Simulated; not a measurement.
## SnS2 (P6_3mc): the HSE06 gap against the k mesh of the hybrid

How far can the k mesh of the hybrid be lowered for the gap of SnS2 (P6_3mc)?

Program: the unnamed code. Level of theory: DFT, HSE06, plane waves, PAW. Results are calculated unless marked as measured.

## (1) Set-up

Symmetry: P6_3mc, No. 186, hexagonal system. Conventional cell: a = 3.633 Å, b = 3.633 Å, c = 11.430 Å, α = 90.00°, β = 90.00°, γ = 120.00°. Nearest to Sn lie 6 S at 2.56 Å. S has 3 Sn at 2.56 Å nearest. S has 3 Sn at 2.56 Å nearest. Farther neighbours and most contacts between anions are not listed.

The structure was relaxed with LDA. This is not the form that SnS2 usually takes at ambient conditions. The runs that relaxed it are not among those shown. The default PAW set here is soft_2. Its files were made with PBE.

## (2) k mesh of the hybrid: 3×3×1

The input, input.yaml:

```yaml
crystal:
  lattice:
    - [3.6329522606, 0.0, 0.0]
    - [-1.8164761303, 3.1462289484, 0.0]
    - [0.0, 0.0, 11.4301426265]
  atoms:
    - { symbol: Sn, position: [0.3333333333, 0.6666666667, 0.6251043813] }
    - { symbol: Sn, position: [0.6666666667, 0.3333333333, 0.1251043813] }
    - { symbol: S, position: [0.6666666667, 0.3333333333, 0.7532372228] }
    - { symbol: S, position: [0.3333333333, 0.6666666667, 0.2532372228] }
    - { symbol: S, position: [0.0, 0.0, -0.0033396041] }
    - { symbol: S, position: [0.0, 0.0, 0.4966603959] }
kpoints:
  mp_grid: { grid: [3, 3, 1] }
  band_path:
    path:
      - [0.0, 0.0, 0.0]
      - [0.5, 0.0, 0.0]
      - [0.33333333, 0.33333333, 0.0]
      - [0.0, 0.0, 0.5]
      - [0.5, 0.0, 0.5]
      - [0.33333333, 0.33333333, 0.5]
      - [0.033333333, 0.033333333, 0.0]
    npoints: 1
hamiltonian:
  xc: hse06
scf:
  occupations: { method: fixed }
  n_extra_bands: 6
output:
  eigenvalues: true
```

Command:

```sh
> dft run input.yaml --threads 3 --pin off --max-ram 92160MiB --backend cuda --events-out ev --progress --plain --runs-dir out --devices 1 --max-vram 13GiB
```

Numbers of over 12 decimals in the logs are rounded to 6 here.

The log of the run:

```text
scf.n_extra_bands = 6 over 26 filled bands (N_el = 52.0): the run solves 32 bands
exact exchange: scf.exx.singularity resolves to wigner_seitz, which cuts the screened interaction at the faces of the exchange supercell's Wigner-Seitz cell, so that each pair interacts once, at the shortest of its separations (the periodic images that this leaves out come, for a point-like exchange hole, to about 0.003 eV on a filled level). The cut falls within the interaction's reach, and what an exchange supercel [...]
GPUs: using 1 of 1 available (devices: 1).
Engine: dft, x86_64-unknown-linux-gnu
Pseudopotentials: kind: paw
Pseudopotential: Sn, paw, valence charge 14, recommended cutoff 420 eV (normal), Sn.paw
Pseudopotential: S, paw, valence charge 6, recommended cutoff 420 eV (normal), S.paw
Functional definition: HSE06
  parameter a = 0.25
  parameter omega = 0.11/bohr
  exchange = pbe_x - a*pbe_x_sr(omega) + a*exact_x_sr(omega)
  correlation = pbe_c
davidson cushion auto → on  (no smearing: the cushion is to keep the highest requested band from converging to the state above it; pin scf.eigensolver.cushion to override)
device memory: the entry about to start is reckoned to put 1.7 GiB on a device that reports 59.5 GiB free (of which the cap on the GPU budget leaves the run 13.0 GiB)
GPU FFT provider: cuFFT
GPU libraries: cuBLAS 13.8.2, cuFFT 12.4.0, cuSOLVER 12.3.4
Crystal: 6 atoms, lattice volume = 130.648 Å³
Basis set: ecut = 420 eV, 2499 PW (Γ)
Bands: 32, of which v1, the nominal top of the filled ones, is band 26 counted from 1 (25 counted from 0)
Symmetry: 12 space group operations
Space group: P63mc (ITA 186), of the structure as read, at distance tolerance 5.1e-5 Å
k-points: 3 of 9
Non-local potential: Sn, projectors of the file, l = 0: 2, l = 1: 2, l = 2: 2, l = 3: 2
Non-local potential: S, projectors of the file, l = 0: 2, l = 1: 2, l = 2: 2
PAW form: soft (Blöchl's): semilocal exchange-correlation on the pseudo side does not see the compensation charge
PAW frozen core: Sn, regenerated for the run's functional, and the local potential with it (the file was generated under x = pbe(κ = 0.804, μ = 0.219515), c = pbe(β = 0.066725))
PAW frozen core: S, regenerated for the run's functional, and the local potential with it (the file was generated under x = pbe(κ = 0.804, μ = 0.219515), c = pbe(β = 0.066725))
PAW one-centre angular grid: Sn, 590 points (default); XC on 64 Gauss nodes
PAW one-centre angular grid: S, 110 points (default); XC on 64 Gauss nodes
Initial density: superposition of atomic densities (neutral atoms: chi_scale 0, normalization atom), corrected by the library's trained network
Initial wavefunctions: pseudopotential atomic-orbital guess
GPU buffer pool allocated for 50000 grid points (all kernels)
GPU transforms: local potential and band sums: pruned to the plane-wave sphere, on 25×25×80
Functional: x = pbe(κ = 0.804, μ = 0.219515), c = pbe(β = 0.066725), warm-up for x = pbe(κ = 0.804, μ = 0.219515) + 0.25 (exact − pbe) at short range (hse, ω = 0.207870 Å⁻¹), c = pbe(β = 0.066725); HSE06 as pw.x's `hse` composes it (authors' and Libxc's form: `xc: wpbeh`)
SCF iter   1: F=—  HF=-15658.025753 eV  |F-HF|=—  |Δ(HF+E_count)|=         —  Δρ=3.24e-3  dr2=1.45e-2  ethr=1.77e-3  ⟨swp⟩=9.3  Hψ=451  notcnv=0
preconditioner: auto → none  [insulator: Δε(μ)=1.561 eV  Ē_g=15.515 eV  n_scr=38 (ndim 8)  ℏωp=23.4 eV  f_vac=0.017]
SCF iter   2: F=—  HF=-15658.025198 eV  |F-HF|=—  |Δ(HF+E_count)|=   5.55e-4  Δρ=1.46e-3  dr2=2.66e-3  ethr=2.78e-5  ⟨swp⟩=5.3  Hψ=314  notcnv=0  defer=2
SCF iter   3: F=—  HF=-15658.025688 eV  |F-HF|=—  |Δ(HF+E_count)|=   4.90e-4  Δρ=7.45e-4  dr2=1.09e-3  ethr=5.11e-6  ⟨swp⟩=4.3  Hψ=270  notcnv=0
iter 4 solved again at ethr=1.17e-7 eV; its pass at ethr=2.10e-6 eV (dr2=6.08e-5 eV) is discarded
SCF iter   4: F=-15658.025697 eV  HF=-15658.025690 eV  |F-HF|=6.60e-6  |Δ(HF+E_count)|=   1.93e-6  Δρ=2.06e-4  dr2=6.07e-5  ethr=1.17e-7  ⟨swp⟩=4.0  Hψ=500  notcnv=0
[...]
Frozen-core exchange: fock
SCF iter   1: F=—  HF=-15668.582872 eV  |F-HF|=—  |Δ(HF+E_count)|=         —  Δρ=6.14e-3  dr2=3.41e-2  ethr=1.17e-6  ⟨swp⟩=8.0  Hψ=566  notcnv=0
preconditioner: auto → none  [insulator: Δε(μ)=2.432 eV  Ē_g=17.557 eV  n_scr=38 (ndim 8)  ℏωp=23.4 eV  f_vac=0.020]
SCF iter   2: F=—  HF=-15668.574242 eV  |F-HF|=—  |Δ(HF+E_count)|=   8.63e-3  Δρ=2.71e-3  dr2=8.18e-3  ethr=1.17e-6  ⟨swp⟩=5.3  Hψ=380  notcnv=0
SCF iter   3: F=—  HF=-15668.592123 eV  |F-HF|=—  |Δ(HF+E_count)|=   1.79e-2  Δρ=1.70e-3  dr2=4.44e-3  ethr=1.17e-6  ⟨swp⟩=5.0  Hψ=389  notcnv=0
SCF iter   4: F=—  HF=-15668.590880 eV  |F-HF|=—  |Δ(HF+E_count)|=   1.24e-3  Δρ=1.53e-4  dr2=8.06e-5  ethr=1.17e-6  ⟨swp⟩=5.0  Hψ=306  notcnv=0
SCF iter   5: F=—  HF=-15668.591301 eV  |F-HF|=—  |Δ(HF+E_count)|=   4.21e-4  Δρ=1.84e-4  dr2=7.88e-5  ethr=3.70e-8  ⟨swp⟩=5.0  Hψ=388  notcnv=0
SCF iter   6: F=-15668.591276 eV  HF=-15668.591280 eV  |F-HF|=3.93e-6  |Δ(HF+E_count)|=   2.11e-5  Δρ=3.29e-5  dr2=6.96e-6  ethr=3.70e-8  ⟨swp⟩=4.7  Hψ=320  notcnv=0
SCF 2 stopped early in 6 iterations: F = -15668.591276 eV  dr2 = 6.96e-6
hybrid outer 1: dexx = +2.107e-2 eV, tail = 1.05e-4 eV
GPU FFT provider: cuFFT
GPU libraries: cuBLAS 13.8.2, cuFFT 12.4.0, cuSOLVER 12.3.4
GPU buffer pool allocated for 50000 grid points (all kernels)
GPU transforms: local potential and band sums: pruned to the plane-wave sphere, on 25×25×80
Exchange kernel: α = 0.2500, screened, ω = 0.2079 Å⁻¹, Wigner–Seitz truncation, v(0) = 934.7673 eV·Å³, q-mesh 3×3×1, nearest image of the exchange supercell L = 10.90 Å, pair-density grid 15×15×48, without the augmentation charges, whose exchange is taken in its separable form by FFT convolution over the k-point mesh (sized by the pseudopotential files, 24×24×80 at the most), smooth part of the exact exchange by density-matrix convolution in up to 651.3 MiB of GPU memory as planned if the GPU has room (build and FFT work areas not counted)
Frozen-core exchange: fock
SCF iter   1: F=—  HF=-15668.590772 eV  |F-HF|=—  |Δ(HF+E_count)|=         —  Δρ=2.43e-5  dr2=1.46e-6  ethr=1.01e-6  ⟨swp⟩=3.7  Hψ=224  notcnv=0
preconditioner: auto → none  [insulator: Δε(μ)=2.455 eV  Ē_g=17.600 eV  n_scr=38 (ndim 8)  ℏωp=23.4 eV  f_vac=0.021]
SCF iter   2: F=—  HF=-15668.590775 eV  |F-HF|=—  |Δ(HF+E_count)|=   3.37e-6  Δρ=1.82e-5  dr2=3.29e-7  ethr=2.56e-9  ⟨swp⟩=5.0  Hψ=399  notcnv=0
iter 3 solved again at ethr=4.17e-11 eV; its pass at ethr=5.67e-10 eV (dr2=2.17e-8 eV) is discarded
SCF iter   3: F=-15668.590775 eV  HF=-15668.590775 eV  |F-HF|=2.16e-9  |Δ(HF+E_count)|=   8.52e-8  Δρ=6.90e-6  dr2=3.88e-8  ethr=4.17e-11  ⟨swp⟩=4.0  Hψ=484  notcnv=0
SCF 3 converged in 3 iterations: F = -15668.590775 eV  dr2 = 3.88e-8
[...]
hybrid outer 2: dexx = +1.133e-6 eV, tail = 1.07e-7 eV, Δε = 1.35e-3 eV (about 7.40e-5 eV left of the loop's levels)
device memory: the entry about to start is reckoned to put 0.6 GiB on a device that reports 55.8 GiB free (of which the cap on the GPU budget leaves the run 13.0 GiB)
NSCF: frozen V_eff on 7 k-points
hybrid SCF converged: 2 outer / 9 inner (+4 warm-up), last move |dexx| = 1.13e-6 eV, tail = 1.07e-7 eV
Stability not checked: this state was not tested for a lower state beside it, because the functional holds exact exchange (a hybrid, or Hartree-Fock), whose exchange loop this test does not read (fock_operator; see scf.lower_state_search)
Free energy (F): -15668.590775 eV
Frozen-core exchange: fock
Harris-Foulkes:  -15668.590775 eV  (|F-HF|=2.16e-9)
Internal energy: -15668.590775 eV  (E = F + TS)
E sigma→0 (E₀):  -15668.590775 eV
Fermi energy:    6.628055 eV
--- Per-component energies (eV) ---
  E_band       = -296.433984
  E_kinetic    = 803.844553
  E_local      = -2996.259024  (includes V_loc(G=0)·N_el)
  E_nonlocal   = 52.170719
  E_hartree    = 1611.051456
  E_xc         = -910.196274
  E_vxc        = -432.342365  (∫ρ·V_xc dr)
  E_exx        = -118.680703  (= α·E_x^exact, valence–valence)
  E_paw        = -10822.090981  (= ΣΔE_a)
  E_vpaw       = -708.589863  (= ΣTr[D̂ρ^β])
  E_aug_tail   = 0.000005  (compensation charges beyond the density's cutoff)
  E_ewald      = -3288.574879
  E_core_change = 0.144352  (= ΣΔE_core)
  E_smearing   = -0.000000  (= −TS)
  E_closure    = -0.000000  (closes the sum)
  Σ components = -15668.590775   (vs F -15668.590775, Δ=0.00e0)
--- Band table (eV) ---
  k-point 0: bands = [... 22 lower, 6.0481, 6.2587, 6.2587, 6.6281, 9.4623, 10.7959, 11.0447, 11.2734, ... 2 higher]
  k-point 1: bands = [... 22 lower, 5.1298, 5.8501, 6.2844, 6.3163, 9.0838, 9.6009, 12.1648, 12.5947, ... 2 higher]
  k-point 2: bands = [... 22 lower, 4.7946, 5.4120, 5.4120, 6.2223, 10.1404, 10.1404, 12.8639, 13.3689, ... 2 higher]
```

Wall time 13 s (1 × NVIDIA H100 80GB HBM3 (shared by 6 runs) with 3 threads of AMD EPYC 7R13 (Zen 3), shared host); peak memory 1 GiB; 9.8 s of CPU time.

Numbers from this step:

```yaml
gap: 1.881 eV
valence_top_at: k = (0.033, 0.033, 0.000)
conduction_bottom_at: M
least_direct_gap: 2.295 eV
exact_exchange_fraction: 0.25
```

The gap is indirect, with the least direct gap 0.41 eV higher.

## (3) k mesh of the hybrid: 6×6×2

Edit input.yaml of step 2 so:

```diff
@@ -13,3 +13,3 @@
 kpoints:
-  mp_grid: { grid: [3, 3, 1] }
+  mp_grid: { grid: [6, 6, 2] }
   band_path:
```

The log of the run:

```text
[...]
GPUs: using 1 of 1 available (devices: 1).
[...]
GPU FFT provider: cuFFT
GPU libraries: cuBLAS 13.8.2, cuFFT 12.4.0, cuSOLVER 12.3.4
Crystal: 6 atoms, lattice volume = 130.648 Å³
Basis set: ecut = 420 eV, 2499 PW (Γ)
Bands: 32, of which v1, the nominal top of the filled ones, is band 26 counted from 1 (25 counted from 0)
[... 1 set-up line as in the run before ...]
[...]
k-points: 14 of 72
[...]
Fermi energy:    6.568516 eV
[...]
--- Band table (eV; the first three rows and the last of 14) ---
  k-point 0: bands = [... 22 lower, 6.0372, 6.2469, 6.2469, 6.5685, 9.3822, 10.7248, 10.9824, 11.2091, ... 2 higher]
  k-point 1: bands = [... 22 lower, 6.1615, 6.1615, 6.1615, 6.1615, 10.1762, 10.1762, 11.0853, 11.0853, ... 2 higher]
  k-point 2: bands = [... 22 lower, 5.2326, 6.0739, 6.4001, 6.5317, 10.2205, 10.4364, 11.9818, 12.2517, ... 2 higher]
  k-point 13: bands = [... 22 lower, 5.4836, 5.4836, 5.4851, 5.4851, 9.9089, 9.9089, 13.6297, 13.6297, ... 2 higher]
[key lines of the parts left out:]
Free energy (F): -15669.221756 eV
```

It took 26 s on 1 × NVIDIA H100 80GB HBM3 (shared by 6 runs) with 3 threads; peak memory 1.3 GiB; 29 s of CPU time.

This step gave:

| Property | Result |
| --- | --- |
| gap | 1.888 eV |
| valence top at | k = (0.033, 0.033, 0.000) |
| conduction bottom at | M |
| least direct gap | 2.270 eV |

The gap is 1.888 eV, +0.008 eV from the run before at this level.

## (4) The series

Differences are against the last row; a negative gap means that bands overlap, and a run with a band path holds that path's time. Times are wall times on 1 × NVIDIA H100 80GB HBM3 (shared by 6 runs) with 3 threads of AMD EPYC 7R13 (Zen 3), shared host, good to a factor of about two.

```csv
k mesh of the hybrid,gap (eV),direct gap (eV),gap error (eV),energy error (meV/atom),irreducible k,time
3×3×1,1.881,2.295,−0.008,+105.2,3,13 s
6×6×2,1.888,2.270,+0.000,+0.0,14,26 s
```

## (5) What came out

- 3×3×1: 1.881 eV
- 6×6×2: 1.888 eV

In words: The gap holds to 0.02 eV from 3×3×1 on, the cheapest setting tried. At 3×3×1 the gap is off by −0.008 eV and the energy by +105 meV/atom. The gap is read over the mesh and added points near the edges, so meshes differ mainly through the density and, for a hybrid, the exchange operator.

[Paths, hosts, dates, memory and timing lines, banners, echoed tables and standing remarks are left out of the program output.]

[Logs are printed without paths, hosts, clocks, repeated set-up lines and the standing remarks that a program may print on its own settings, such as how far it seeks lower states.]

[Runs of the session that timed out or met a known fault of the program may be left out.]

[Cells called generated may have been cut or substituted from an entry of the Crystallography Open Database or the Materials Project.]

[Hosts, paths, dates, database ids (printed as entryN), source tags and the programs' standing remarks are cut or masked in the printed files.]
